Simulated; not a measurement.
**PbF4 (model structure): what the settings do to the optical spectrum**

Settings are changed, step by step, from a base run on PbF4 (model structure). The cell was made here by substitution or stacking, whether or not such a phase is known.

Main program and level: unnamed code; DFT, PBE, plane-wave PAW, default files, scalar-relativistic, independent-particle optical response without local fields.

This is a report of a sequence of runs, with most program output left out.

### Step 1. The structure

The cell holds 5 atoms: 1 Pb and 4 F. Its edges and angles: a = 4.120 Å, b = 5.826 Å, c = 31.447 Å, α = 90.0°, β = 90.0°, γ = 45.0°. All Sn replaced by Pb in a single layer of SnF4. Vacuum lies along c. The height across the vacuum is the one that the program set for its solve, not the one typed.

### Step 2. Relaxation

Spectra hang on bond lengths, so the cell is first brought to its minimum.

This step: DFT, PBE, plane-wave PAW, default files, scalar-relativistic, relaxation.

File input.yaml:

```yaml
crystal:
  lattice:
    - [4.11952316, 0.0, 0.0]
    - [4.11952316, 4.11952316, 0.0]
    - [0.0, 0.0, 19.75882]
  atoms:
    - { symbol: Pb, position: [0.0, 0.0, 0.5] }
    - { symbol: F, position: [0.5, 0.5, 0.5] }
    - { symbol: F, position: [0.5, 0.0, 0.5] }
    - { symbol: F, position: [0.0, 0.0, 0.59675033] }
    - { symbol: F, position: [0.0, 0.0, 0.40324967] }
  periodic: [true, true, false]
kpoints:
  mp_grid: { grid: [9, 9, 1] }
scf:
  occupations: { method: fermi_dirac, width: 0.05 }
hamiltonian:
  xc: pbe
  pseudopotentials: { kind: paw }
output:
  forces: true
  stress: true
relax:
  f_tol: 0.02
  max_steps: 50
  cell: {}
```

On the command line:

```bash
dft run input.yaml --threads 4 --pin off --max-ram 8192MiB --backend cpu --events-out ev --progress --plain --runs-dir out
```

Run time: 23 s. Hardware: 4 threads of Intel Xeon Platinum 8488C (Sapphire Rapids), shared host; peak memory 1.1 GiB.

With the open boundary the program solves in a cell lengthened to 31.4 Å along the normal; volumes below are of that cell.

Step by step:

```
step  energy less that of the first step (eV)  largest force component (eV/Å)  volume (Å³)
   1                                   0.0000                          1.9058       533.67
   2                                  -0.5051                          0.1369       578.54
   3                                  -0.5211                          0.0165       590.53
   4                                  -0.5205                          0.0007       593.03
  5*                                  -0.5985                          0.0044       593.03
   6                                  -0.6031                          0.0062       601.98
   7                                  -0.6016                          0.0217       605.14
   8                                  -0.6019                          0.0006       604.75
  9*                                  -0.6093                          0.0015       604.75
```

Relaxation steps marked * repeat the geometry before them on a plane-wave basis chosen anew for their cell, so energy and pressure can jump there.

The run keeps the 16 symmetry operations that it works with, so distortions that break them were not tested.

```
cell as run  before  after  change
      a (Å)   4.120  4.385  +6.5 %
      b (Å)   5.826  6.202  +6.5 %
```

The atoms that moved most (Å, along periodic axes as changes of fractional coordinates times the final cell, across vacuum about the mean position):

```
atom     dx     dy      dz  length
  F5  0.000  0.000  -0.068   0.068
  F4  0.000  0.000   0.068   0.068
```

Final coordinates:

```cif
data_structure
_symmetry_space_group_name_H-M 'P 1'
_symmetry_Int_Tables_number 1
_cell_length_a 4.3853
_cell_length_b 6.2018
_cell_length_c 31.4467
_cell_angle_alpha 90.000
_cell_angle_beta 90.000
_cell_angle_gamma 45.000
_cell_volume 604.75
loop_
_atom_site_label
_atom_site_type_symbol
_atom_site_fract_x
_atom_site_fract_y
_atom_site_fract_z
_atom_site_occupancy
Pb1 Pb 0.00000 0.00000 0.31416 1
F2 F 0.50000 0.50000 0.31416 1
F3 F 0.50000 0.00000 0.31416 1
F4 F 0.00000 0.00000 0.37712 1
F5 F 0.00000 0.00000 0.25121 1
```

The relaxation ends with a largest force component of 0.0015 eV/Å.

### Step 3. Spectrum

With the density converged, the vertical transitions are summed over the zone.

This step: DFT, PBE, plane-wave PAW, default files, scalar-relativistic, independent-particle optical response without local fields.

File input.yaml:

```yaml
crystal:
  lattice:
    - [4.3852995065, 0.0, 0.0]
    - [4.3852995065, 4.3852995065, 0.0]
    - [0.0, 0.0, 18.96]
  atoms:
    - { symbol: Pb, position: [0.0, 0.0, 0.5] }
    - { symbol: F, position: [0.5, 0.5, 0.5] }
    - { symbol: F, position: [0.5, 0.0, 0.5] }
    - { symbol: F, position: [0.0, 0.0, 0.6044207312] }
    - { symbol: F, position: [0.0, 0.0, 0.3955792688] }
kpoints:
  mp_grid: { grid: [9, 9, 1] }
scf:
  occupations: { method: fixed }
hamiltonian:
  xc: pbe
  pseudopotentials: { kind: paw }
output:
  optics:
    e_range: [0, 15]
    de: 0.05
    sigma: 0.15
    nscf_kmesh: { grid: [12, 12, 1] }
    bands: { spectra_wanted_up_to: 15 }
```

Wall time 18 s (4 threads); peak memory 1.3 GiB; 69 s of CPU time.

Read-outs, printed or worked out from the files:

| Quantity | Value |
| --- | --- |
| static polarisability along x | 0.6589 Å |
| onset (0.5 % absorbance, or the direct gap if higher) | 3.030 eV |
| strongest absorbance peak | 9.127 eV |
| peak absorbance | 5.790 % |
| least direct gap on the mesh | 2.757 eV |
| bands summed | 59 |
| spectra valid up to | 20.01 eV |
| program's estimate of the k-sum error in Im epsilon | 0.07 % |
| electrons in the f-sum | 11.48 |

The absorbance of the free sheet, E ∥ x or y has structure finer than the step of the table below, so its rows give means over 0.5 eV, whole bins alone (the curve runs from 0 to 15 eV). Peaks (eV: height): 4.25: 2.38, 4.95: 2.93, 6.15: 4.54, 9.15: 5.75, 9.85: 4.59, 12.05: 3.31, 14.40: 3.53.

Table of absorbance of the free sheet, E ∥ x or y by photon energy; means over each step:

```
photon energy (eV)  absorbance of the free sheet, E ∥ x or y (%)
               2.0                                             0
               2.5                                       0.00698
               3.0                                         0.400
               3.5                                          1.03
               4.0                                          1.92
               4.5                                          1.86
               5.0                                          2.24
               5.5                                         0.558
               6.0                                          2.89
               6.5                                          2.16
               7.0                                         0.965
               7.5                                         0.239
               8.0                                        0.0263
               8.5                                        0.0586
               9.0                                          3.64
               9.5                                          4.10
              10.0                                          4.19
              10.5                                          3.70
              11.0                                          2.55
              11.5                                          2.43
              12.0                                          3.12
              12.5                                          2.44
              13.0                                          2.54
              13.5                                          2.30
              14.0                                          2.08
              14.5                                          3.32
```

### Step 4. Coarser mesh, 6×6×1

A change of the response mesh tests the sum over the zone.

Edit input.yaml of step 3 so:

```diff
@@ -23,3 +23,3 @@
     sigma: 0.15
-    nscf_kmesh: { grid: [12, 12, 1] }
+    nscf_kmesh: { grid: [6, 6, 1] }
     bands: { spectra_wanted_up_to: 15 }
```

Elapsed: 8.5 s, on 4 threads; peak memory 1.2 GiB.

This step gave:

* static polarisability along x: 0.6592 Å
* onset (0.5 % absorbance, or the direct gap if higher): 3.031 eV
* strongest absorbance peak: 9.128 eV
* peak absorbance: 5.779 %
* program's estimate of the k-sum error in Im epsilon: 0.14 %
* electrons in the f-sum: 11.49

The runs together. Table of absorbance of the free sheet by photon energy; read off at these points:

```
photon energy (eV)  base run (%)  coarser mesh, 6×6×1 (%)
             2.500        1.0e-4                   1.0e-4
             2.750        0.0633                   0.0634
             3.000         0.477                    0.476
             3.250         0.558                    0.557
             3.500          1.03                     1.03
             3.750          1.54                     1.54
             4.000          1.88                     1.88
             4.250          2.38                     2.37
             4.500          1.79                     1.78
             4.750          1.69                     1.68
             5.000          2.84                     2.84
             5.250          1.19                     1.19
             5.500         0.465                    0.465
             5.750         0.371                    0.370
             6.000          3.41                     3.41
             6.150          4.54                     4.54
             6.250          3.86                     3.85
             6.500          1.94                     1.93
             6.750          1.30                     1.30
             7.000         0.948                    0.947
             7.250         0.682                    0.681
             7.500         0.145                    0.145
             7.750        0.0298                   0.0297
             8.000        0.0263                   0.0264
             8.250        0.0227                   0.0227
             8.500        0.0196                   0.0196
             8.750         0.370                    0.370
             9.000          4.29                     4.28
             9.150          5.75                     5.74
             9.250          4.87                     4.87
             9.500          3.77                     3.78
             9.750          4.50                     4.50
             9.850          4.59                     4.58
            10.000          4.29                     4.29
            10.250          3.63                     3.63
            10.500          3.96                     3.96
            10.750          3.29                     3.29
            11.000          2.68                     2.68
            11.250          1.62                     1.62
            11.500          2.69                     2.69
            11.750          2.72                     2.72
            12.000          3.28                     3.28
            12.050          3.31                     3.31
            12.250          3.14                     3.14
            12.500          2.28                     2.28
            12.750          2.19                     2.19
            13.000          2.69                     2.69
            13.250          2.50                     2.50
            13.500          2.11                     2.11
            13.750          2.49                     2.49
            14.000          1.65                     1.65
            14.250          2.95                     2.95
            14.400          3.53                     3.53
            14.500          3.39                     3.39
            14.750          3.03                     3.03
            15.000          2.69                     2.69
```

The static polarisability stays at 0.659 Å, the least direct gap stays at 2.76 eV, the onset stays at 3.03 eV and the strongest peak stays at 9.13 eV, in 48 % of the base run's time.

### Step 5. Functional LDA

Another local or semilocal functional on the same cell shows how much of the result is the choice of functional.

This step: DFT, LDA, plane-wave PAW, default files, scalar-relativistic, independent-particle optical response without local fields.

Edit input.yaml of step 4 so:

```diff
@@ -16,3 +16,3 @@
 hamiltonian:
-  xc: pbe
+  xc: lda
   pseudopotentials: { kind: paw }
@@ -23,3 +23,3 @@
     sigma: 0.15
-    nscf_kmesh: { grid: [6, 6, 1] }
+    nscf_kmesh: { grid: [12, 12, 1] }
     bands: { spectra_wanted_up_to: 15 }
```

The job ended after 18 s (4 threads; peak memory 1.3 GiB).

Numbers from this step:

| Item | Value |
| --- | --- |
| static polarisability along x | 0.6888 Å |
| onset (0.5 % absorbance, or the direct gap if higher) | 2.897 eV |
| strongest absorbance peak | 8.927 eV |
| peak absorbance | 6.061 % |
| least direct gap on the mesh | 2.628 eV |
| spectra valid up to | 19.80 eV |
| program's estimate of the k-sum error in Im epsilon | 0.08 % |
| electrons in the f-sum | 11.96 |

The absorbance of the free sheet has structure finer than the step of the table below, so its rows give means over 0.5 eV, whole bins alone (the curve runs from 0 to 15 eV). Peaks (eV: height): base run 4.25: 2.38, 4.95: 2.93, 6.15: 4.54, 9.15: 5.75, 9.85: 4.59, 12.05: 3.31, 14.40: 3.53; functional LDA 6.05: 4.42, 8.95: 6.02, 9.85: 4.43, 10.55: 4.92, 11.70: 3.08, 13.05: 3.01, 14.55: 3.71.

The runs together. The absorbance of the free sheet by photon energy; means over each step:

```
photon energy (eV)  base run (%)  functional LDA (%)
               2.0             0                   0
               2.5       0.00698              0.0463
               3.0         0.400               0.512
               3.5          1.03                1.28
               4.0          1.92                2.07
               4.5          1.86                1.71
               5.0          2.24                2.15
               5.5         0.558               0.502
               6.0          2.89                3.29
               6.5          2.16                1.83
               7.0         0.965               0.876
               7.5         0.239               0.187
               8.0        0.0263              0.0239
               8.5        0.0586               0.718
               9.0          3.64                4.83
               9.5          4.10                3.77
              10.0          4.19                4.08
              10.5          3.70                4.34
              11.0          2.55                1.95
              11.5          2.43                2.32
              12.0          3.12                2.65
              12.5          2.44                2.16
              13.0          2.54                2.79
              13.5          2.30                2.44
              14.0          2.08                2.34
              14.5          3.32                3.16
```

The static polarisability goes from 0.659 to 0.689 Å, the least direct gap goes from 2.76 to 2.63 eV, the onset goes from 3.03 to 2.90 eV and the strongest peak goes from 9.13 to 8.93 eV, at about the same cost.

### Step 6. A changed input

In this try the input is made faulty on purpose, to show what that does.

This step: DFT, PBE, plane-wave PAW, default files, scalar-relativistic, independent-particle optical response without local fields.

input.yaml, the sections that differ from step 5:

```yaml
scf:
  occupations: { method: fixed }
  max_iter: 60
hamiltonian:
  xc: pbe
  pseudopotentials: { kind: paw }
output:
  optics:
    e_range: [0, 15]
    de: 0.05
    sigma: 0.02
    nscf_kmesh: { grid: [4, 4, 1] }
    bands: { spectra_wanted_up_to: 15 }
    kdotp_interpolation: "off"
# crystal, kpoints: as in step 5
```

Elapsed: 5 s, on 4 threads; peak memory 0.8 GiB.

The run finished. A setting was moved off its sound value on purpose, so it serves as a test and not as the result.

The fault put into the input: a coarse mesh summed at its points with narrow lines (output.optics.kdotp_interpolation = "off", output.optics.nscf_kmesh.grid = [4, 4, 1] and output.optics.sigma = 0.02).

The base run's input doesn't have this fault.

The static polarisability stays at 0.659 Å and the least direct gap stays at 2.76 eV, in 28 % of the base run's time. The lines are 0.02 eV wide here and 0.15 eV there, which moves peaks by itself.

The absorbance of the free sheet has structure finer than the step of the table below, so its rows give means over 0.25 eV, whole bins alone (the curve runs from 0 to 15 eV). Peaks (eV: height): sound run 4.250: 2.38, 4.950: 2.93, 6.150: 4.54, 9.150: 5.75, 9.850: 4.59, 12.050: 3.31, 14.400: 3.53; this run 5.950: 17.5, 6.400: 19.2, 9.050: 28.5, 9.600: 19.8, 12.150: 16.3, 12.600: 11.9, 14.400: 14.8.

The runs together. Absorbance of the free sheet against photon energy; means over each step:

```
photon energy (eV)  sound run (%)  this run (%)
              2.25              0             0
              2.50         9.5e-4             0
              2.75         0.0936         0.117
              3.00          0.447        0.0888
              3.25          0.576         0.803
              3.50           1.03          1.45
              3.75           1.54          1.12
              4.00           1.90          2.64
              4.25           2.30          1.36
              4.50           1.81          1.59
              4.75           1.83          2.04
              5.00           2.62          2.85
              5.25           1.26        0.0408
              5.50          0.489             0
              5.75          0.556         0.117
              6.00           3.22          3.99
              6.25           3.75          2.08
              6.50           2.00          4.37
              6.75           1.31         0.410
              7.00          0.954             0
              7.25          0.658         0.410
              7.50          0.182          1.23
              7.75         0.0317             0
              8.00         0.0263             0
              8.25         0.0227        0.0827
              8.50         0.0246             0
              8.75          0.575          1.22
              9.00           4.08          7.42
              9.25           4.87         0.874
              9.50           3.87          3.68
              9.75           4.45          2.45
             10.00           4.25          2.31
             10.25           3.72          2.11
             10.50           3.85          5.20
             10.75           3.33          4.25
             11.00           2.62          2.66
             11.25           1.74          1.43
             11.50           2.58          1.60
             11.75           2.79          2.05
             12.00           3.22          2.13
             12.25           3.08          6.07
             12.50           2.34          4.53
             12.75           2.23          2.50
             13.00           2.63          1.83
             13.25           2.46          2.19
             13.50           2.19         0.785
             13.75           2.37          3.41
             14.00           1.80         0.950
             14.25           2.89          3.97
             14.50           3.40          4.10
             14.75           3.01          1.54
```

(Part 1 of 2 ends here.)

[Logs are printed without paths, hosts, clocks, repeated set-up lines and the standing remarks that a program may print on its own settings, such as how far it seeks lower states.]

[Hosts, paths, dates, database ids (printed as entryN), source tags and the programs' standing remarks are cut or masked in the printed files.]
